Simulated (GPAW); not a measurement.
**Quasiparticle gap of GaP (R-3m) in GPAW**

How does a plane-wave GW calculation on GaP (R-3m) run from the first input to the gap?

Program: GPAW 26.7.0. Level of theory: LDA and many-body steps on it, plane waves. Results are calculated unless marked as measured.

### 1. Starting point

The structure is trigonal, space group R-3m (No. 166). The conventional cell has a = 3.886 Å, b = 3.886 Å, c = 19.292 Å, α = 90.00°, β = 90.00°, γ = 120.00°. Ga has 3 P at 2.40 Å and 1 Ga at 2.49 Å nearest. P has 1 P at 2.21 Å and 3 Ga at 2.40 Å nearest. Farther neighbours are not listed.

The cell and positions are those that the Materials Project relaxed with its own functionals (PBE, PBE+U or r2SCAN), kept fixed. This is not the form that GaP usually takes at ambient conditions.

### 2. Ground state

This step: GPAW 26.7.0; DFT, LDA, plane waves, PAW.

The ground-state density comes first.

File run.py:

```python
import json
import numpy as np
from gpaw.mpi import world
from ase import Atoms
from gpaw import GPAW, PW, FermiDirac

atoms = Atoms(['Ga', 'Ga', 'P', 'P'],
    cell=[[1.9430151755, 1.1218003346, 6.4308101003],
      [-1.9430151755, 1.1218003346, 6.4308101003],
      [0.0000000000, -2.2436006692, 6.4308101003]],
    scaled_positions=[[0.4353720000, 0.4353720000, 0.4353720000],
      [0.5646280000, 0.5646280000, 0.5646280000],
      [0.0573890000, 0.0573890000, 0.0573890000],
      [0.9426110000, 0.9426110000, 0.9426110000]],
    pbc=(True, True, True))
calc = GPAW(mode=PW(450),
    xc='LDA',
    kpts={'size': (8, 8, 8), 'gamma': True},
    occupations=FermiDirac(0.001),
    nbands=-8,
    convergence={'density': 1e-6, 'bands': -3},
    maxiter=100,
    txt='gs.txt')
atoms.calc = calc
res = {'energy': atoms.get_potential_energy()}
kpts = calc.get_ibz_k_points()
res['kpts'] = kpts
res['eigenvalues'] = [calc.get_eigenvalues(kpt=k) for k in range(len(kpts))]
res['n_electrons'] = calc.get_number_of_electrons()
calc.write('gs.gpw')

if world.rank == 0:
    with open('result.json', 'w') as f:
        json.dump(res, f, default=lambda x: x.tolist())
```

On the command line:

```sh
mpirun -n 4 gpaw python run.py
```

Numbers of over 12 decimals in the logs are rounded to 6 here.

Log:

```text
__  _  _
 | _ |_)|_||  |
 |__||  | ||/\| - 26.7.0

Input parameters:
  mode=PW(ecut=450.000000),
  convergence={'density': 1e-06, 'bands': -3},
  kpts=MonkhorstPack(size=(8, 8, 8), gamma=True),
  maxiter=100,
  nbands=-8,
  occupations=Occupations(name='fermi-dirac', width=0.001, fixmagmom=False),
  xc=XC(name='LDA')
  [... matrices ...]
Diagonalizing LCAO Hamiltonian
Converting LCAO to pw mode

       P

       Ga

       Ga

       P

Atoms  # Å, Bohr magnetons
|   | symbol |         x |         y |         z |    initial magnetic moments |
| 0 |     Ga |  0.000000 |  0.000000 |  8.399384 | ( 0.0000,  0.0000,  0.0000) |
| 1 |     Ga | -0.000000 |  0.000000 | 10.893046 | ( 0.0000,  0.0000,  0.0000) |
| 2 |      P |  0.000000 | -0.000000 |  1.107173 | ( 0.0000,  0.0000,  0.0000) |
| 3 |      P |  0.000000 |  0.000000 | 18.185257 | ( 0.0000,  0.0000,  0.0000) |

Unit cell  # Å
| periodic |         x |         y |        z |  lengths |    angles |
|      yes |  1.943015 |  1.121800 | 6.430810 | 6.810952 | 33.150942 |
|      yes | -1.943015 |  1.121800 | 6.430810 | 6.810952 | 33.150942 |
|      yes |  0.000000 | -2.243601 | 6.430810 | 6.810952 | 33.150942 |

Number of symmetries: 12
Symmetry operations  # r_c * U_cc + t_c -> r_c
|    | kind |            matrix            |
|  0 |  E   |  1, 0, 0,  0, 1, 0,  0, 0, 1 |
|  1 |  σ   |  1, 0, 0,  0, 0, 1,  0, 1, 0 |
|  2 |  σ   |  0, 1, 0,  1, 0, 0,  0, 0, 1 |
|  3 |  C3  |  0, 1, 0,  0, 0, 1,  1, 0, 0 |
|  4 |  C3  |  0, 0, 1,  1, 0, 0,  0, 1, 0 |
|  5 |  σ   |  0, 0, 1,  0, 1, 0,  1, 0, 0 |
|  6 |  C2  |  0, 0,-1,  0,-1, 0, -1, 0, 0 |
|  7 |  S6  |  0, 0,-1, -1, 0, 0,  0,-1, 0 |
|  8 |  S6  |  0,-1, 0,  0, 0,-1, -1, 0, 0 |
|  9 |  C2  |  0,-1, 0, -1, 0, 0,  0, 0,-1 |
| 10 |  C2  | -1, 0, 0,  0, 0,-1,  0,-1, 0 |
| 11 |  i   | -1, 0, 0,  0,-1, 0,  0, 0,-1 |

BZ-sampling:
  Number of BZ points: 512
  Number of IBZ points: 65

  Monkhorst-Pack size: [8, 8, 8]
  Monkhorst-Pack shift: [0.0625, 0.0625, 0.0625]

K-points  # in reciprocal-cell coordinates
|     |                                coordinates |     weight |
|   0 | (  0.00000000,   0.00000000,   0.00000000) | 0.00195312 |
|   1 | (  0.12500000,   0.00000000,  -0.12500000) | 0.01171875 |
|   2 | (  0.12500000,   0.00000000,   0.00000000) | 0.01171875 |
|   3 | (  0.12500000,   0.12500000,  -0.12500000) | 0.01171875 |
|   4 | (  0.12500000,   0.12500000,   0.00000000) | 0.01171875 |
|   5 | (  0.12500000,   0.12500000,   0.12500000) | 0.00390625 |
|   6 | (  0.25000000,  -0.12500000,  -0.12500000) | 0.01171875 |
|   7 | (  0.25000000,   0.00000000,  -0.25000000) | 0.01171875 |
|   8 | (  0.25000000,   0.00000000,  -0.12500000) | 0.02343750 |
|   9 | (  0.25000000,   0.00000000,   0.00000000) | 0.01171875 |
| ... |                                            |            |
|  64 | (  0.50000000,   0.50000000,   0.50000000) | 0.00195312 |

Plane wave coefficients: 1846
Cutoff: 450.000000 eV

Spin-components: 1 (collinear spins)
Bands:           16
Projectors:      20
Spin-degeneracy: 2
Datatype:        complex128

  Storage: CPU
  Wave functions: 30_434_560 bytes (7_608_640 per core)
  Projectors: 43_749_680 bytes (10_937_420 per core)
  [... matrices ...]
Parallelization:
  kpt:    4
  domain: 1
  band:   1

Density:
  Valence electrons: 16.0
  Components: 1
  Grid points: [35 35 35]
  Charge: 0.0  # |e|

Potential:
  Grid points: [35 35 35]

species:
  Ga:
    name:    Gallium
    Z:       31.0
    valence: 3
    core:    28
    charge:  0.0  # [|e|]
    compensation charges:
      type: gauss
      rc: 0.37  # [Å]
      lmax: 2
    cutoffs:
      filter: 2.06  # [Å]
      core: 4.17  # [Å]
    projectors
    | kind |    occ | energy [eV] | rcut [Å] |
    |   4s |  2.000 |      -9.167 |    1.164 |
    |   4p |  1.000 |      -2.734 |    1.164 |
    |    s |        |      18.045 |    1.164 |
    |    p |        |      24.478 |    1.164 |
    |    d |        |       0.000 |    1.164 |

    Using partial waves for Ga as LCAO basis

  P:
    name:    Phosphorus
    Z:       15.0
    valence: 5
    core:    10
    charge:  0.0  # [|e|]
    compensation charges:
      type: gauss
      rc: 0.30  # [Å]
      lmax: 2
    cutoffs:
      filter: 1.69  # [Å]
      core: 1.81  # [Å]
    projectors
    | kind |    occ | energy [eV] | rcut [Å] |
    |   3s |  2.000 |     -14.015 |    0.953 |
    |   3p |  3.000 |      -5.596 |    0.953 |
    |    s |        |      13.197 |    0.953 |
    |    p |        |      21.615 |    0.953 |
    |    d |        |       0.000 |    0.953 |

    Using partial waves for P as LCAO basis

Reference energy: -124161.323821  # eV

eigensolver:
  PPCG
  Converge bands: -3
  niter=2

density mixing:
  MSR1-Mixer
  Pratt-step length: 0.05
  Maximum mixing coefficient: 0.75
  Old densities: 10
  SVD Regularization: 0.005
  Good broyden scale: 1.0
  Trust region scale: 1.0
  Backstep threshold: 4.0
  History deletion threshold: 6.0
  Fourier metric: weight=20.0, sigma=0.015

occupation numbers:
  Fermi-Dirac:
    width: 0.0010  # eV

poisson solver:
  ecut: 3600.000000  # eV

xc functional:
  name: None

Initialization done in: 1.645 s

convergence criteria:
- Maximum integral of absolute [dens]ity change: 1e-06 electrons / valence electron
- Maximum [total energy] change in last 3 cyles: 0.0005 eV / valence electron
- Maximum integral of absolute [eigenst]ate change: 4e-08 eV^2 / valence electron
maximum number of iterations: 100

SCF iterations
|iter     |     time |      energy | eigst |  dens |
|iter:   1|  |  -20.451270 | +0.70 |       |
|iter:   2|  |  -20.425681 | -1.05 | -0.88 |
|iter:   3|  |  -20.208652 | -1.75 | -0.91 |
|iter:   4|  |  -20.200748 | -2.65 | -1.50 |
|iter:   5|  |  -20.198881 | -3.09 | -2.08 |
|iter:   6|  |  -20.198713c| -4.23 | -2.42 |
|iter:   7|  |  -20.198747c| -5.75 | -2.83 |
|iter:   8|  |  -20.198747c| -7.34 | -3.99 |
|iter:   9|  |  -20.198747c| -7.77c| -4.55 |
|iter:  10|  |  -20.198747c| -8.59c| -5.27 |
|iter:  11|  |  -20.198747c| -9.10c| -6.14c|

Converged in 11 steps
SCF loop duration: 21.951 s (1.996 s/step)
Energy contributions relative to reference atoms: (reference = -124161.323821)
  [... matrices ...]
Energy contributions:
  Kinetic:          37.639461
  Coulomb:         -33.325949
  Zero:              0.012904
  External:          0.000000
  Xc:              -24.525164
  Entropy:          -0.000000
  Spinorbit:         0.000000
  ----------------------------
  Free energy:     -20.198747
  Extrapolated:    -20.198747

dipole moment: (0.000000, 0.000000, -0.000272)  # |e|*Ang

Fermi level: 5.066
Eigenvalues  # (at kpt = [0.000, 0.000, 0.000])
| band index |      eig [eV] | occ [0-2] |
|          0 |        -8.461 |     2.000 |
|          1 |        -5.818 |     2.000 |
|          2 |        -2.518 |     2.000 |
|          3 |         2.868 |     2.000 |
|          4 |         2.868 |     2.000 |
|          5 |         4.403 |     2.000 |
|          6 |         4.662 |     2.000 |
|          7 |         4.662 |     2.000 |
|          8 |         5.655 |     0.000 |
|          9 |         6.035 |     0.000 |
|         10 |         7.371 |     0.000 |
|         11 |         8.289 |     0.000 |
|         12 |         8.289 |     0.000 |
|         13 |         9.004 |     0.000 |
|         14 |         9.004 |     0.000 |
|         15 |        12.517 |     0.000 |

Gap: 0.724 eV
Transition (v -> c):
  (s=0, k=0, n=7, [0.00, 0.00, 0.00]) -> (s=0, k=60, n=8, [0.50, 0.50, 0.00])
Direct/indirect transitions are different
Direct gap: 0.992 eV
Transition at: (s=0, k=5, n=7, [0.12, 0.12, 0.12])
# Writing to gs.gpw (mode='')
  [... matrices ...]
```

Wall time 25 s (4 MPI ranks of Arm Neoverse V1, shared host); peak memory 0.83 GiB.

This step gave:

| Item | Value |
| --- | --- |
| total energy | -20.20 eV |
| gap | 0.7240 eV |
| k of the valence top | 0, 0, 0 |
| k of the conduction bottom | 0.5, 0.5, 0 |
| least direct gap | 0.9919 eV |

The gap is indirect, with the least direct gap 0.27 eV higher.

### 3. Empty states on the mesh, 4×4×4 mesh, 293 bands

The sums over transitions need many empty states on a uniform mesh; this step solves for them.

File run.py:

```python
import json
import numpy as np
from gpaw.mpi import world
from gpaw import GPAW

calc = GPAW('gs.gpw').fixed_density(kpts={'size': (4, 4, 4), 'gamma': True},
    parallel={'domain': 1, 'band': 1},
    txt='nscf.txt')
calc.diagonalize_full_hamiltonian(nbands=293)
calc.write('full.gpw', mode='all')
res = {}
kpts = calc.get_ibz_k_points()
res['kpts'] = kpts
res['eigenvalues'] = [calc.get_eigenvalues(kpt=k) for k in range(len(kpts))]
res['n_electrons'] = calc.get_number_of_electrons()

if world.rank == 0:
    with open('result.json', 'w') as f:
        json.dump(res, f, default=lambda x: x.tolist())
```

On the command line:

```sh
mpirun -n 4 gpaw python run.py
```

Log:

```text
Diagonalizing LCAO Hamiltonian
Converting LCAO to pw mode
convergence criteria:
- Maximum integral of absolute [eigenst]ate change: 4e-08 eV^2 / valence electron
maximum number of iterations: 100

SCF iterations
|iter     |     time |      energy | eigst |  dens |
|iter:   1|  |             | +0.68 |       |
|iter:   2|  |             | -1.02 |       |
|iter:   3|  |             | -2.32 |       |
[...]
|iter:   7|  |             | -6.32 |       |
|iter:   8|  |             | -7.11 |       |
|iter:   9|  |             | -7.92c|       |
SCF steps: 9
  __  _  _
 | _ |_)|_||  |
 |__||  | ||/\| - 26.7.0

Input parameters:
  mode=PW(ecut=450.000000),
  convergence={'density': 1e-06, 'bands': -3},
  gpts=array([35, 35, 35]),
  kpts=MonkhorstPack(size=(4, 4, 4), gamma=True),
  maxiter=100,
  nbands=16,
  occupations=Occupations(name='fermi-dirac', width=0.001, fixmagmom=False),
  parallel={'domain': 1, 'band': 1},
  xc=XC(name='LDA')
Matrix size: 1831x1831
# Writing to full.gpw (mode='all')
  [... matrices ...]

timing:  # [seconds]
  Total: 33.261  # ━━━━━━━━━━━━━━━━━━━━━━━━━━━━━━━━━━━━━━━━━━━━━━━━━━━━━━━━━━
```

Wall time 40 s (4 MPI ranks); peak memory 1.9 GiB; 2.7 min of CPU time.

This step gave:

| Property | Result |
| --- | --- |
| gap | 0.7240 eV |
| k of the valence top | 0, 0, 0 |
| k of the conduction bottom | 0.5, 0.5, 0 |
| least direct gap | 0.9930 eV |
| k points computed | 13 |
| lowest point of the top converged band, above the valence top | 118.0859 eV |

On this mesh the gap is 0.724 eV.

### 4. Screening and self-energy, 4×4×4 mesh, 131 bands, screening to 78 eV

G0W0 replaces the xc potential by the self-energy, built once from these orbitals. Only a window of levels is corrected, while the sums run over the empty bands that the input names.

This step: G0W0 on LDA, plane waves, PAW.

File run.py:

```python
import json
import numpy as np
from gpaw.mpi import world
from gpaw.response.g0w0 import G0W0

gw = G0W0('full.gpw',
    filename='gw',
    kpts=[0, 10],
    bands=(6, 10),
    ecut=78,
    nbands=131,
    integrate_gamma='WS',
    ppa=True)
gw.calculate()
res = {mode: {k: v for k, v in r.items() if k != 'sigma_eskwn'}
       for mode, r in gw.all_results.items()}

if world.rank == 0:
    with open('result.json', 'w') as f:
        json.dump(res, f, default=lambda x: x.tolist())
```

On the command line:

```sh
mpirun -n 4 gpaw python run.py
```

Log:

```text
Using integrator: PointIntegrator
FrequencyGridDescriptor(from 0.000+0.000j to 0.000+27.211j eV, 2 points)
Nonperiodic BCs:  [False False False]
Using integrator: PointIntegrator
FrequencyGridDescriptor(from 0.000+0.000j to 0.000+27.211j eV, 2 points)
Nonperiodic BCs:  [False False False]
  ___  _ _ _
 |   || | | |
 | | || | | |
 |__ ||_____|
 |___|

BZ k-points: Symmetries present (total): 12

  [... matrices ...]
64 k-points: 4 x 4 x 4 Monkhorst-Pack grid + [1/8,1/8,1/8]
13 k-points in the irreducible part of the Brillouin zone
       k-points in crystal coordinates                weights
   0:     0.00000000    0.00000000    0.00000000          1/64
   1:     0.25000000    0.00000000   -0.25000000          6/64
   2:     0.25000000    0.00000000    0.00000000          6/64
   3:     0.25000000    0.25000000   -0.25000000          6/64
   4:     0.25000000    0.25000000    0.00000000          6/64
   5:     0.25000000    0.25000000    0.25000000          2/64
   6:     0.50000000    0.00000000    0.00000000          3/64
   7:     0.50000000    0.25000000   -0.25000000          6/64
   8:     0.50000000    0.25000000    0.00000000         12/64
   9:     0.50000000    0.25000000    0.25000000          6/64
          ...
  12:     0.50000000    0.50000000    0.50000000          1/64

Distributing spins, k-points and bands (1 x 2 x 4) over 4 processes
Number of blocks: 1

Quasi particle states:
k-points (IBZ indices): [0, 10]
Band range: (6, 10)
  [... matrices ...]
Computational parameters:
Plane wave cut-off: 78 eV
Number of bands: 131
Coulomb cutoff: None
Broadening: 0.1 eV

fxc modes: GW
Kernel: RPA
Using Godby-Needs plasmon-pole approximation:
  Fitting energy: i*E0, E0 = 1.000 Hartree
Summing all q:

Calculating screened Coulomb potential
No Coulomb truncation
FrequencyGridDescriptor(from 0.000+0.000j to 0.000+27.211j eV, 2 points)
Removing empty qpoint cache files...

Calculating chi0 body with:
    Ground state adapter containing:
    Number of spins: 1
    Number of kpoints: 64
    Number of irreducible kpoints: 13
    Number of completely occupied states: 8
    Number of partially occupied states: 8
    Occupied states memory: 5.233765 M / cpu

    Linear response parametrization:
    q_c: [0.0, 0.0, 0.0]
    Number of frequency points: 2
    Planewave cutoff: 78.0
    Number of bands: 131
    Number of planewaves: 129
    Broadening (eta): 1e-06
    comm.size: 4
    kncomm.size: 4
    blockcomm.size: 1

    Memory estimate of potentially large arrays:
        chi0_wGG: 0.507843 M / cpu
Integrating chi0 body.

Symmetries of q_c:
    Direct symmetries (Uq -> q): 12
    Indirect symmetries (TUq -> q): 0
In total 12 allowed symmetries.

  [... matrices ...]
13 groups of equivalent kpoints. 79.6875% reduction.

Integral kind: response function
Integrating chi0 head and wings.

Symmetries of q_c:
    Direct symmetries (Uq -> q): 12
    Indirect symmetries (TUq -> q): 0
In total 12 allowed symmetries.

  [... matrices ...]
13 groups of equivalent kpoints. 79.6875% reduction.

Integral kind: response function wings

Calculating chi0 body with:
    Ground state adapter containing:
    Number of spins: 1
    Number of kpoints: 64
    Number of irreducible kpoints: 13
    Number of completely occupied states: 8
    Number of partially occupied states: 8
    Occupied states memory: 5.233765 M / cpu

[... the further q-points ...]

Results:
f:      Occupation numbers
eps:     KS-eigenvalues [eV]
vxc:     KS vxc [eV]
exx:     Exact exchange [eV]
sigma:   Self-energies [eV]
dsigma:  Self-energy derivatives
Z:       Renormalization factors
qp:      QP-energies [eV]

k-point 0 (0): (0.000, 0.000, 0.000)                GW
band       f     eps     vxc     exx   sigma  dsigma       Z      qp
                                                                   GW
   6   1.000   4.662 -14.865 -16.248   1.245  -0.291   0.774   4.555
   7   1.000   4.662 -14.865 -16.248   1.245  -0.291   0.774   4.555
   8   0.000   5.655 -12.632  -8.178  -3.620  -0.265   0.790   6.314
   9   0.000   6.035 -16.210 -11.463  -3.403  -0.281   0.781   7.085

k-point 1 (10): (0.500, 0.500, 0.000)                GW
band       f     eps     vxc     exx   sigma  dsigma       Z      qp
                                                                   GW
   6   1.000   3.456 -14.072 -15.894   1.645  -0.300   0.769   3.320
   7   1.000   4.167 -13.476 -14.540   1.013  -0.283   0.780   4.126
   8   0.000   5.386 -11.806  -7.844  -3.467  -0.268   0.789   5.776
   9   0.000   6.033 -10.825  -6.537  -3.752  -0.259   0.794   6.459
```

Elapsed: 2.3 min, on 4 MPI ranks; peak memory 1.7 GiB.

This step gave:

```
G0W0 gap on the points computed              : 1.221 eV
least direct G0W0 gap on the computed points : 1.650 eV
Z at the valence top                         : 0.7745
Z at the conduction bottom                   : 0.7887
starting gap on the mesh                     : 0.7240 eV
k of the valence top                         : 0, 0, 0
k of the conduction bottom                   : 0.5, 0.5, 0
```

The gap on the mesh goes from 0.72 eV to 1.22 eV, a correction of +0.50 eV.

Limits: finite bands, cutoff and mesh; no spin-orbit coupling. v1 is the top filled band, c1 the lowest empty one. The levels before and after the correction (eV, zero at the valence-band top of each column):

|  | conduction bottom | valence top |
| --- | --- | --- |
| Kohn-Sham | 0.72 | 0.00 |
| G0W0 | 1.22 | 0.00 |

|  | level | energy (eV) |
| --- | --- | --- |
| Kohn-Sham | Γ v2-v1 | 0.000 |
| Kohn-Sham | Γ c1 | 0.993 |
| Kohn-Sham | Γ c2 | 1.373 |
| Kohn-Sham | (0.5 0.5 0) v2 | -1.206 |
| Kohn-Sham | (0.5 0.5 0) v1 | -0.495 |
| Kohn-Sham | (0.5 0.5 0) c1 | 0.724 |
| Kohn-Sham | (0.5 0.5 0) c2 | 1.371 |
| G0W0 | Γ v2-v1 | 0.000 |
| G0W0 | Γ c1 | 1.759 |
| G0W0 | Γ c2 | 2.530 |
| G0W0 | (0.5 0.5 0) v2 | -1.236 |
| G0W0 | (0.5 0.5 0) v1 | -0.429 |
| G0W0 | (0.5 0.5 0) c1 | 1.221 |
| G0W0 | (0.5 0.5 0) c2 | 1.904 |

### 5. Where the time went

Times are wall times on 4 MPI ranks of Arm Neoverse V1, shared host, good to a factor of about two.

| step | time | share | memory (GiB) |
| --- | --- | --- | --- |
| ground state | 25 s | 12 % | 0.83 |
| empty states on the mesh | 40 s | 20 % | 1.9 |
| screening and self-energy | 2.3 min | 68 % | 1.7 |

### 6. Results

```
LDA gap              : 0.72 eV, indirect
G0W0 gap on the mesh : 1.22 eV
GW settings          : 4×4×4 mesh, 131 bands, screening to 78 eV, Godby-Needs plasmon pole
known limits         : not at the basis limit; no spin-orbit coupling
```

In words: G0W0 moves the gap on the mesh from 0.72 eV to 1.22 eV (+0.50 eV), with Z of 0.77 and 0.79 at the edges. Only 2 of the mesh's irreducible points were corrected, so a valley elsewhere could overtake. The dearest step here is «screening and self-energy». Bands and cutoff are finite, so the gap is not at the basis limit. The miss can reach some tenths of an eV and take either sign; the mesh is an error of its own. These stock PAW sets were not made for GW; the filled d or f shell of Ga lies in the frozen core, which bears on start and correction. In the G0W0 run levels were corrected at 2 k points alone, so a gap called «on the mesh» is the least over those, and an edge elsewhere would be missed. The many-body steps are scalar-relativistic: spin-orbit coupling is not in them.

[Paths, hosts, dates, memory and timing lines, banners, echoed tables and standing remarks are left out of the program output.]

[Logs are printed without paths, hosts, clocks, repeated set-up lines and the standing remarks that a program may print on its own settings, such as how far it seeks lower states.]

[Runs of the session that timed out or met a known fault of the program may be left out.]

[Hosts, paths, dates, database ids (printed as entryN), source tags and the programs' standing remarks are cut or masked in the printed files.]
